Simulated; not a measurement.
# The substitutional impurity Se_O in SnO2 (P4_2/mnm) at charge 0

Wanted: the geometry of Se_O at charge 0 in SnO2 (P4_2/mnm), and the states that it brings. We take a cell of 72 host atoms with 1 O taken out and 1 Se put in.

Method: plane-wave PAW DFT, r2SCAN; relaxation and single points of a defect supercell.

## (1) Set-up

The cell holds 72 atoms: 24 Sn, 47 O and 1 Se. Its edges and angles: a = 9.516 Å, b = 9.516 Å, c = 9.602 Å, α = 90.0°, β = 90.0°, γ = 90.0°. It derives from SnO2 (space group P4_2/mnm). Nearest the centre at fractional (0.403, 0.597, 0.500): Se28 at 0.00 Å, Sn25 at 2.06 Å, Sn62 at 2.07 Å, Sn68 at 2.07 Å, O45 at 2.61 Å, O65 at 2.92 Å, O71 at 2.92 Å, O30 at 2.92 Å.

Screening for the image-charge correction: ε∞ = (4.60, 4.60, 4.91), ε0 = (13.48, 13.48, 10.42), from a response run on this crystal (DFPT, PBEsol) at that run's own cell.

The cell's shortest repeat is 9.5 Å.

## (2) Geometry, r2SCAN

Random displacements of about 0.05 Å break the site symmetry at the start, so that the relaxation can reach a distorted minimum if there is one. Forces are taken at one point at (¼, ¼, ¼).

File q0.relax/input.yaml:

```yaml
crystal:
  lattice:
    - [9.51550307, 0.0, 0.0]
    - [0.0, 9.51550307, 0.0]
    - [0.0, 0.0, 9.60204439]
  atoms:
    - { symbol: Sn, position: [0.25, 0.25, 0.16666667] }
    - { symbol: Sn, position: [0.0, 0.0, 0.0] }
    - { symbol: O, position: [0.09702862, 0.40297138, 0.16666667] }
    - { symbol: O, position: [0.40297138, 0.09702862, 0.16666667] }
    - { symbol: O, position: [0.15297138, 0.15297138, 0.0] }
    - { symbol: O, position: [0.34702862, 0.34702862, 0.0] }
    - { symbol: Sn, position: [0.25, 0.25, 0.5] }
    - { symbol: Sn, position: [0.0, 0.0, 0.33333333] }
    - { symbol: O, position: [0.09702862, 0.40297138, 0.5] }
    - { symbol: O, position: [0.40297138, 0.09702862, 0.5] }
    - { symbol: O, position: [0.15297138, 0.15297138, 0.33333333] }
    - { symbol: O, position: [0.34702862, 0.34702862, 0.33333333] }
    - { symbol: Sn, position: [0.25, 0.25, 0.83333333] }
    - { symbol: Sn, position: [0.0, 0.0, 0.66666667] }
    - { symbol: O, position: [0.09702862, 0.40297138, 0.83333333] }
    - { symbol: O, position: [0.40297138, 0.09702862, 0.83333333] }
    - { symbol: O, position: [0.15297138, 0.15297138, 0.66666667] }
    - { symbol: O, position: [0.34702862, 0.34702862, 0.66666667] }
    - { symbol: Sn, position: [0.25, 0.75, 0.16666667] }
    - { symbol: Sn, position: [0.0, 0.5, 0.0] }
    - { symbol: O, position: [0.09702862, 0.90297138, 0.16666667] }
    - { symbol: O, position: [0.40297138, 0.59702862, 0.16666667] }
    - { symbol: O, position: [0.15297138, 0.65297138, 0.0] }
    - { symbol: O, position: [0.34702862, 0.84702862, 0.0] }
    - { symbol: Sn, position: [0.25, 0.75, 0.5] }
    - { symbol: Sn, position: [0.0, 0.5, 0.33333333] }
    - { symbol: O, position: [0.09702862, 0.90297138, 0.5] }
    - { symbol: Se, position: [0.40297138, 0.59702862, 0.5] }
    - { symbol: O, position: [0.15297138, 0.65297138, 0.33333333] }
    - { symbol: O, position: [0.34702862, 0.84702862, 0.33333333] }
    - { symbol: Sn, position: [0.25, 0.75, 0.83333333] }
    - { symbol: Sn, position: [0.0, 0.5, 0.66666667] }
    - { symbol: O, position: [0.09702862, 0.90297138, 0.83333333] }
    - { symbol: O, position: [0.40297138, 0.59702862, 0.83333333] }
    - { symbol: O, position: [0.15297138, 0.65297138, 0.66666667] }
    - { symbol: O, position: [0.34702862, 0.84702862, 0.66666667] }
    - { symbol: Sn, position: [0.75, 0.25, 0.16666667] }
    - { symbol: Sn, position: [0.5, 0.0, 0.0] }
    - { symbol: O, position: [0.59702862, 0.40297138, 0.16666667] }
    - { symbol: O, position: [0.90297138, 0.09702862, 0.16666667] }
    - { symbol: O, position: [0.65297138, 0.15297138, 0.0] }
    - { symbol: O, position: [0.84702862, 0.34702862, 0.0] }
    - { symbol: Sn, position: [0.75, 0.25, 0.5] }
    - { symbol: Sn, position: [0.5, 0.0, 0.33333333] }
    - { symbol: O, position: [0.59702862, 0.40297138, 0.5] }
    - { symbol: O, position: [0.90297138, 0.09702862, 0.5] }
    - { symbol: O, position: [0.65297138, 0.15297138, 0.33333333] }
    - { symbol: O, position: [0.84702862, 0.34702862, 0.33333333] }
    - { symbol: Sn, position: [0.75, 0.25, 0.83333333] }
    - { symbol: Sn, position: [0.5, 0.0, 0.66666667] }
    - { symbol: O, position: [0.59702862, 0.40297138, 0.83333333] }
    - { symbol: O, position: [0.90297138, 0.09702862, 0.83333333] }
    - { symbol: O, position: [0.65297138, 0.15297138, 0.66666667] }
    - { symbol: O, position: [0.84702862, 0.34702862, 0.66666667] }
    - { symbol: Sn, position: [0.75, 0.75, 0.16666667] }
    - { symbol: Sn, position: [0.5, 0.5, 0.0] }
    - { symbol: O, position: [0.59702862, 0.90297138, 0.16666667] }
    - { symbol: O, position: [0.90297138, 0.59702862, 0.16666667] }
    - { symbol: O, position: [0.65297138, 0.65297138, 0.0] }
    - { symbol: O, position: [0.84702862, 0.84702862, 0.0] }
    - { symbol: Sn, position: [0.75, 0.75, 0.5] }
    - { symbol: Sn, position: [0.5, 0.5, 0.33333333] }
    - { symbol: O, position: [0.59702862, 0.90297138, 0.5] }
    - { symbol: O, position: [0.90297138, 0.59702862, 0.5] }
    - { symbol: O, position: [0.65297138, 0.65297138, 0.33333333] }
    - { symbol: O, position: [0.84702862, 0.84702862, 0.33333333] }
    - { symbol: Sn, position: [0.75, 0.75, 0.83333333] }
    - { symbol: Sn, position: [0.5, 0.5, 0.66666667] }
    - { symbol: O, position: [0.59702862, 0.90297138, 0.83333333] }
    - { symbol: O, position: [0.90297138, 0.59702862, 0.83333333] }
    - { symbol: O, position: [0.65297138, 0.65297138, 0.66666667] }
    - { symbol: O, position: [0.84702862, 0.84702862, 0.66666667] }
  host:
    repeats: [2, 2, 3]
    atoms:
      - { symbol: Sn, position: [0.5, 0.5, 0.5] }
      - { symbol: Sn, position: [0.0, 0.0, 0.0] }
      - { symbol: O, position: [0.19405723, 0.80594277, 0.5] }
      - { symbol: O, position: [0.80594277, 0.19405723, 0.5] }
      - { symbol: O, position: [0.30594277, 0.30594277, 0.0] }
      - { symbol: O, position: [0.69405723, 0.69405723, 0.0] }
basis:
  ecutwfc: 500
  xc_grid: 2
hamiltonian:
  xc: r2scan
  pseudopotentials: { kind: paw, paw: { folder: soft_1 } }
kpoints:
  mp_grid: { grid: [1, 1, 1], shift: [0.25, 0.25, 0.25] }
scf:
  occupations: { method: fixed }
  max_iter: 100
output:
  forces: true
  charged_corrections:
    epsilon: [4.6, 4.6, 4.91]
    static_epsilon: [13.48, 13.48, 10.42]
    defect_position: [0.402971, 0.597029, 0.5]
relax:
  f_tol: 0.02
  max_steps: 80
  random_displacement: { amplitude: 0.05, seed: 2844 }
checkpoint:
  write: "../q0.relax.run"
  compress: false
  write_wavefunctions: true
  write_every: 100000
```

Command:

```sh
dft run input.yaml --threads 4 --pin off --max-ram 15073MiB --backend cpu --events-out ev --progress --plain --runs-dir out
```

Numbers of over 12 decimals in the logs are rounded to 6 here.

Output:

```text
[... repeated set-up lines and file paths are left out, and long positions are rounded to six places ...]
Engine: dft, x86_64-unknown-linux-gnu
Pseudopotentials: kind: paw
Pseudopotential: Sn, paw, valence charge 14, recommended cutoff 500 eV (meta_gga), soft_1/Sn.paw
Pseudopotential: O, paw, valence charge 6, recommended cutoff 500 eV (meta_gga), soft_1/O.paw
Pseudopotential: Se, paw, valence charge 16, recommended cutoff 500 eV (meta_gga), soft_1/Se.paw
Functional definition: r2SCAN
  parameter k0 = 0.174
  parameter k1 = 0.065
  parameter a1 = 4.9479
  exchange = r2scan_x(k0 = k0, k1 = k1, a1 = a1)
  correlation = r2scan_c
Crystal: 72 atoms, lattice volume = 869.415 Å³
Basis set: ecut = 500 eV, 22119 PW (Γ), exchange–correlation on 144×144×144 points (8 copies of the dense FFT grid, shifted against one another)
Bands: 389, of which v1, the nominal top of the filled ones, is band 317 counted from 1 (316 counted from 0)
Symmetry: 1 space group operations
k-points: 1
Non-local potential: Sn, projectors of the file, l = 0: 2, l = 1: 2, l = 2: 2, l = 3: 1
Non-local potential: O, projectors of the file, l = 0: 2, l = 1: 2, l = 2: 1
Non-local potential: Se, projectors of the file, l = 0: 2, l = 1: 2, l = 2: 3, l = 3: 1
PAW form: soft (Blöchl's): semilocal exchange-correlation on the pseudo side does not see the compensation charge
PAW frozen core: Sn, regenerated for the run's functional (the file was generated under x = pbe(κ = 0.804, μ = 0.219515), c = pbe(β = 0.066725))
PAW frozen core: O, regenerated for the run's functional (the file was generated under x = pbe(κ = 0.804, μ = 0.219515), c = pbe(β = 0.066725))
PAW frozen core: Se, regenerated for the run's functional (the file was generated under x = pbe(κ = 0.804, μ = 0.219515), c = pbe(β = 0.066725))
PAW one-centre angular grid: Sn, 590 points (default); XC on 160 Gauss nodes
PAW one-centre angular grid: O, 302 points (default); XC on 160 Gauss nodes
PAW one-centre angular grid: Se, 590 points (default); XC on 160 Gauss nodes
Initial density: superposition of atomic densities (chi_scale 0.1, normalization cell, long waves kept (reshape's long-wave potential 0.36 eV rms))
Initial wavefunctions: pseudopotential atomic-orbital guess
Functional: x = r2scan, c = r2scan; τ floored in thin density (d = 2e-4 eV/Å³)
SCF iter   1: F=—  HF=-177133.410369 eV  |F-HF|=—  |Δ(HF+E_count)|=         —  Δρ=8.29e-2  dr2=5.00e1  dr2_τ=6.13e0  ethr=3.10e-3  ⟨swp⟩=5.0  Hψ=1321  notcnv=0  defer=68
preconditioner: auto → Resta (q_TF=auto, 2.588 Å⁻¹)  ε∞=3.2  [insulator: Δε(μ)=3.082 eV  Ē_g=21.060 eV  n_scr=250 (ndim 8)  ℏωp=31.5 eV  f_vac=0.000  ε∞_Penn≈3.2]
SCF iter   2: F=—  HF=-177128.357816 eV  |F-HF|=—  |Δ(HF+E_count)|=    5.05e0  Δρ=4.09e-2  dr2=8.60e0  dr2_τ=7.48e-1  ethr=3.10e-3  ⟨swp⟩=2.0  Hψ=744  notcnv=0  defer=69
SCF iter   3: F=—  HF=-177129.667894 eV  |F-HF|=—  |Δ(HF+E_count)|=    1.31e0  Δρ=1.30e-2  dr2=1.23e0  dr2_τ=9.67e-2  ethr=1.36e-3  ⟨swp⟩=3.0  Hψ=639  notcnv=0  defer=69
SCF iter   4: F=—  HF=-177129.747542 eV  |F-HF|=—  |Δ(HF+E_count)|=   7.96e-2  Δρ=2.95e-3  dr2=4.02e-2  dr2_τ=5.82e-3  ethr=1.94e-4  ⟨swp⟩=3.0  Hψ=737  notcnv=0  defer=70
SCF iter   5: F=—  HF=-177129.764578 eV  |F-HF|=—  |Δ(HF+E_count)|=   1.70e-2  Δρ=7.82e-4  dr2=3.63e-3  dr2_τ=4.35e-4  ethr=6.35e-6  ⟨swp⟩=2.0  Hψ=640  notcnv=0  defer=70
SCF iter   6: F=—  HF=-177129.766403 eV  |F-HF|=—  |Δ(HF+E_count)|=   1.83e-3  Δρ=4.10e-4  dr2=1.07e-3  dr2_τ=1.36e-4  ethr=5.73e-7  ⟨swp⟩=2.0  Hψ=640  notcnv=0  defer=70
SCF iter   7: F=—  HF=-177129.766332 eV  |F-HF|=—  |Δ(HF+E_count)|=   7.11e-5  Δρ=7.17e-5  dr2=3.64e-5  dr2_τ=3.99e-6  ethr=1.69e-7  ⟨swp⟩=2.0  Hψ=638  notcnv=0  defer=70
SCF iter   8: F=-177129.766346 eV  HF=-177129.766350 eV  |F-HF|=4.05e-6  |Δ(HF+E_count)|=   1.80e-5  Δρ=2.86e-5  dr2=5.95e-6  dr2_τ=6.21e-7  ethr=1.58e-9  ⟨swp⟩=5.0  Hψ=1462  notcnv=0
SCF 1 converged in 8 iterations: F = -177129.766346 eV  dr2 = 5.95e-6
  greatest PAW one-centre occupation: 1.000 electrons in one spin orbital (limit 2), on the Se atom at site 27 (counted from 0), in its partial waves of l = 2
relax step   1: F+E_penalty+E_count = -177129.76634610 eV  Δ(F+E_penalty+E_count) = +0.000e0 eV  max|allowed force component| = 1.202e1 eV/Å  Δτ_max = 0.0000 Å  (8 SCF iters, dr2 threshold 1.00e-5 eV, accepted)
[... the SCF cycles and remarks between the steps are left out from here to the last step ...]
relax step   2: F+E_penalty+E_count = -177135.27678918 eV  Δ(F+E_penalty+E_count) = -5.510e0 eV  max|allowed force component| = 3.007e0 eV/Å  Δτ_max = 0.1964 Å  (6 SCF iters, dr2 threshold 1.00e-4 eV, accepted)
relax step   3: F+E_penalty+E_count = -177136.77463676 eV  Δ(F+E_penalty+E_count) = -1.498e0 eV  max|allowed force component| = 1.124e0 eV/Å  Δτ_max = 0.1629 Å  (7 SCF iters, dr2 threshold 1.00e-4 eV, accepted)
relax step   4: F+E_penalty+E_count = -177137.03426332 eV  Δ(F+E_penalty+E_count) = -2.596e-1 eV  max|allowed force component| = 4.645e-1 eV/Å  Δτ_max = 0.2000 Å  (5 SCF iters, dr2 threshold 7.90e-5 eV, accepted)
relax step   5: F+E_penalty+E_count = -177137.13491635 eV  Δ(F+E_penalty+E_count) = -1.007e-1 eV  max|allowed force component| = 3.027e-1 eV/Å  Δτ_max = 0.2000 Å  (6 SCF iters, dr2 threshold 3.01e-5 eV, accepted)
relax step   6: F+E_penalty+E_count = -177137.15905692 eV  Δ(F+E_penalty+E_count) = -2.414e-2 eV  max|allowed force component| = 2.267e-1 eV/Å  Δτ_max = 0.1060 Å  (6 SCF iters, dr2 threshold 1.57e-5 eV, accepted)
relax step   7: F+E_penalty+E_count = -177137.17225853 eV  Δ(F+E_penalty+E_count) = -1.320e-2 eV  max|allowed force component| = 2.212e-2 eV/Å  Δτ_max = 0.0308 Å  (5 SCF iters, dr2 threshold 2.18e-5 eV, accepted)
relax step   8: F+E_penalty+E_count = -177137.17226408 eV  Δ(F+E_penalty+E_count) = -5.549e-6 eV  max|allowed force component| = 2.180e-2 eV/Å  Δτ_max = 0.0000 Å  (4 SCF iters, accepted)
SCF iter   1: F=—  HF=-177137.171133 eV  |F-HF|=—  |Δ(HF+E_count)|=         —  Δρ=2.77e-4  dr2=3.18e-4  dr2_τ=2.91e-3  ethr=3.09e-7  ⟨swp⟩=5.0  Hψ=870  notcnv=0  defer=70
SCF iter   2: F=—  HF=-177137.171361 eV  |F-HF|=—  |Δ(HF+E_count)|=   2.28e-4  Δρ=1.29e-4  dr2=6.85e-5  dr2_τ=4.67e-6  ethr=5.02e-8  ⟨swp⟩=2.0  Hψ=735  notcnv=0  defer=68
SCF iter   3: F=—  HF=-177137.172439 eV  |F-HF|=—  |Δ(HF+E_count)|=   1.08e-3  Δρ=3.75e-5  dr2=7.89e-6  dr2_τ=1.08e-6  ethr=1.08e-8  ⟨swp⟩=2.0  Hψ=633  notcnv=0  defer=68
SCF iter   4: F=—  HF=-177137.172444 eV  |F-HF|=—  |Δ(HF+E_count)|=   4.49e-6  Δρ=2.12e-5  dr2=2.98e-6  dr2_τ=3.75e-7  ethr=1.24e-9  ⟨swp⟩=2.0  Hψ=638  notcnv=0  defer=68
SCF iter   5: F=—  HF=-177137.172443 eV  |F-HF|=—  |Δ(HF+E_count)|=   3.70e-7  Δρ=4.11e-6  dr2=1.45e-7  dr2_τ=1.31e-8  ethr=4.71e-10  ⟨swp⟩=2.0  Hψ=638  notcnv=0  defer=68
SCF iter   6: F=-177137.172443 eV  HF=-177137.172443 eV  |F-HF|=4.66e-9  |Δ(HF+E_count)|=   2.48e-8  Δρ=1.31e-6  dr2=9.94e-9  dr2_τ=1.09e-9  ethr=1.58e-11  ⟨swp⟩=4.0  Hψ=1172  notcnv=0
SCF 9 converged in 6 iterations: F = -177137.172443 eV  dr2 = 9.94e-9
relax step   9: F+E_penalty+E_count = -177137.17244340 eV  Δ(F+E_penalty+E_count) = -1.793e-4 eV  max|allowed force component| = 8.574e-3 eV/Å  Δτ_max = 0.0039 Å  (6 SCF iters, accepted)
NSCF: frozen V_eff on 1 k-points
the band table was solved once a step of the walk had ended and its energy, with any forces and stress, was formed, with the checks that follow a solve (1675 applications of the Hamiltonian). They found nothing against the state; [...]
iter 1 solved again at ethr=1.59e-12 eV; its pass at ethr=3.10e-3 eV (dr2=1.01e-8 eV) is discarded
SCF iter   1: F=—  HF=-177137.172443 eV  |F-HF|=—  |Δ(HF+E_count)|=         —  Δρ=1.31e-6  dr2=9.92e-9  dr2_τ=1.08e-9  ethr=1.59e-12  ⟨swp⟩=2.0  Hψ=1358  notcnv=0
SCF iter   2: F=-177137.172443 eV  HF=-177137.172443 eV  |F-HF|=2.39e-9  |Δ(HF+E_count)|=   5.33e-9  Δρ=7.27e-7  dr2=3.15e-9  dr2_τ=2.01e-10  ethr=1.56e-12  ⟨swp⟩=3.0  Hψ=1027  notcnv=0
SCF 10 converged in 2 iterations: F = -177137.172443 eV  dr2 = 3.15e-9
NSCF: frozen V_eff on 1 k-points
the band table was solved once a step of the walk had ended and its energy, with any forces and stress, was formed, with the checks that follow a solve (1210 applications of the Hamiltonian). They found nothing against the state; [...]
SCF converged after 2 iterations
Free energy (F): -177137.172443 eV
Harris-Foulkes:  -177137.172443 eV  (|F-HF|=2.39e-9)
Internal energy: -177137.172443 eV  (E = F + TS)
E sigma→0 (E₀):  -177137.172443 eV
Fermi energy:    9.787109 eV
--- Per-component energies (eV) ---
  E_band       = -2131.170000
  E_kinetic    = 12221.771414
  E_local      = -40049.761364  (includes V_loc(G=0)·N_el)
  E_nonlocal   = 5571.632437
  E_hartree    = 18557.409032
  E_xc         = -6173.629866
  E_vxc        = -6917.431667  (∫ρ·V_xc dr)
  E_paw        = -115499.612674  (= ΣΔE_a)
  E_vpaw       = -10503.681172  (= ΣTr[D̂ρ^β])
  E_aug_tail   = 0.014884  (compensation charges beyond the density's cutoff)
  E_vtau       = 431.467318  (kinetic-family band-sum trace: ∫τ·v_τ [+ j·A + Jᵃ·Aᵃ] dr)
  E_ewald      = -51779.378024
  E_core_change = 14.381716  (= ΣΔE_core)
  E_smearing   = -0.000000  (= −TS)
  E_closure    = -0.000000  (closes the sum)
  Σ components = -177137.172443   (vs F -177137.172443, Δ=0.00e0)
--- Forces (eV/Å), atoms counted from 1 ---
  atom   1  Sn     0.00270730     0.00065718     0.00112886
  atom   2  Sn     0.00005012     0.00105371    -0.00015739
  [... 22 atoms left out ...]
  atom  25  Sn     0.00600452    -0.00627342    -0.00124846
  [... 2 atoms left out ...]
  atom  28  Se    -0.00450869     0.00857495     0.00442201
  atom  29  O     -0.00033715     0.00010491    -0.00238917
  [... 5 atoms left out ...]
  atom  35  O     -0.00020157    -0.00065271     0.00102904
  atom  36  O      0.00045014     0.00260973     0.00024651
  [... 8 atoms left out ...]
  atom  45  O      0.00067464     0.00152646    -0.00030692
  [... 16 atoms left out ...]
  atom  62  Sn     0.00068375    -0.00180323    -0.00139945
  [... 2 atoms left out ...]
  atom  65  O     -0.00056129    -0.00014842     0.00043473
  [... 2 atoms left out ...]
  atom  68  Sn     0.00022576    -0.00033617     0.00232321
  [... 2 atoms left out ...]
  atom  71  O      0.00034057     0.00005823    -0.00042163
  [... 1 atom left out ...]
  max |Σ_I F_I| component: 1.05e-3 eV/Å
--- Band table (eV) ---
  k-point 0: bands = ["-37.1008", "-37.1005", "-37.0204", "-36.9752", [... 381 left out ...] "20.9874", "21.0609", "21.1334", "21.1662"]
--- Relaxed structure (9 steps of the walk, 9 accepted, 0 SCFs on fresh bases) ---
  F+E_penalty+E_count = -177137.17244340 eV   max|allowed force component| = 8.574e-3 eV/Å
  atoms:
    - { symbol: Sn, position: [0.251754, 0.247631, 0.165882] }
    - { symbol: Sn, position: [0.003005, -0.001359, 9.14873599708903e-5] }
    [... 22 atoms left out ...]
    - { symbol: Sn, position: [0.235210, 0.784274, 0.500071] }
    [... 2 atoms left out ...]
    - { symbol: Se, position: [0.350765, 0.562581, 0.500072] }
    - { symbol: O, position: [0.136091, 0.671158, 0.330561] }
    [... 5 atoms left out ...]
    - { symbol: O, position: [0.135868, 0.671447, 0.669653] }
    - { symbol: O, position: [0.343751, 0.855785, 0.670263] }
    [... 8 atoms left out ...]
    - { symbol: O, position: [0.609315, 0.402734, 0.500038] }
    [... 16 atoms left out ...]
    - { symbol: Sn, position: [0.516924, 0.488973, 0.323085] }
    [... 2 atoms left out ...]
    - { symbol: O, position: [0.657383, 0.652397, 0.332387] }
    [... 2 atoms left out ...]
    - { symbol: Sn, position: [0.516898, 0.488737, 0.677050] }
    [... 2 atoms left out ...]
    - { symbol: O, position: [0.657324, 0.652323, 0.667768] }
    [... 1 atom left out ...]
```

Elapsed: 3.3 min, on 4 threads of Intel Xeon 6975P-C (Granite Rapids), shared host; peak memory 2.9 GiB; 12 min of CPU time.

Step by step:

```
step  energy less that of the first step (eV)  largest force component (eV/Å)
   1                                   0.0000                         12.0187
   2                                  -5.5104                          3.0072
   3                                  -7.0083                          1.1237
   4                                  -7.2679                          0.4645
   5                                  -7.3686                          0.3027
   6                                  -7.3927                          0.2267
   7                                  -7.4059                          0.0221
   8                                  -7.4059                          0.0218
   9                                  -7.4061                          0.0086
```

The atoms that moved most (Å, from the sites as typed, ahead of the random displacement, the mean shift of all atoms taken out):

```csv
atom,dx,dy,dz,length
Se28,-0.498,-0.332,0.000,0.599
Sn25,-0.142,0.322,0.000,0.352
O18,0.153,-0.205,0.053,0.261
O12,0.149,-0.199,-0.052,0.254
O35,-0.164,0.172,0.028,0.239
O29,-0.162,0.169,-0.027,0.236
Sn68,0.159,-0.111,0.099,0.218
Sn62,0.159,-0.109,-0.099,0.217
```

The largest force component ends at 0.0086 eV/Å, within the tolerance of 0.02 eV/Å. The energy fell by 7.41 eV, counted from the randomly displaced start.

Neighbours of Se28 at the end:

```
atom  distance (Å)
Sn25         2.379
Sn62         2.425
Sn68         2.425
 O12         2.791
 O18         2.796
 O29         2.809
 O35         2.812
 O45         2.892
  O9         2.918
```

(Continued in part 2 of 2.)

[Logs are printed without paths, hosts, clocks, repeated set-up lines and the standing remarks that a program may print on its own settings, such as how far it seeks lower states.]

[Hosts, paths, dates, database ids (printed as entryN), source tags and the programs' standing remarks are cut or masked in the printed files.]

[A defect's name tells the site on which it was built; relaxed atoms can leave that site.]

[For some hosts the program warned that the k-mesh of the response run may be too coarse for force constants and the static dielectric constant; such warnings are not shown here.]
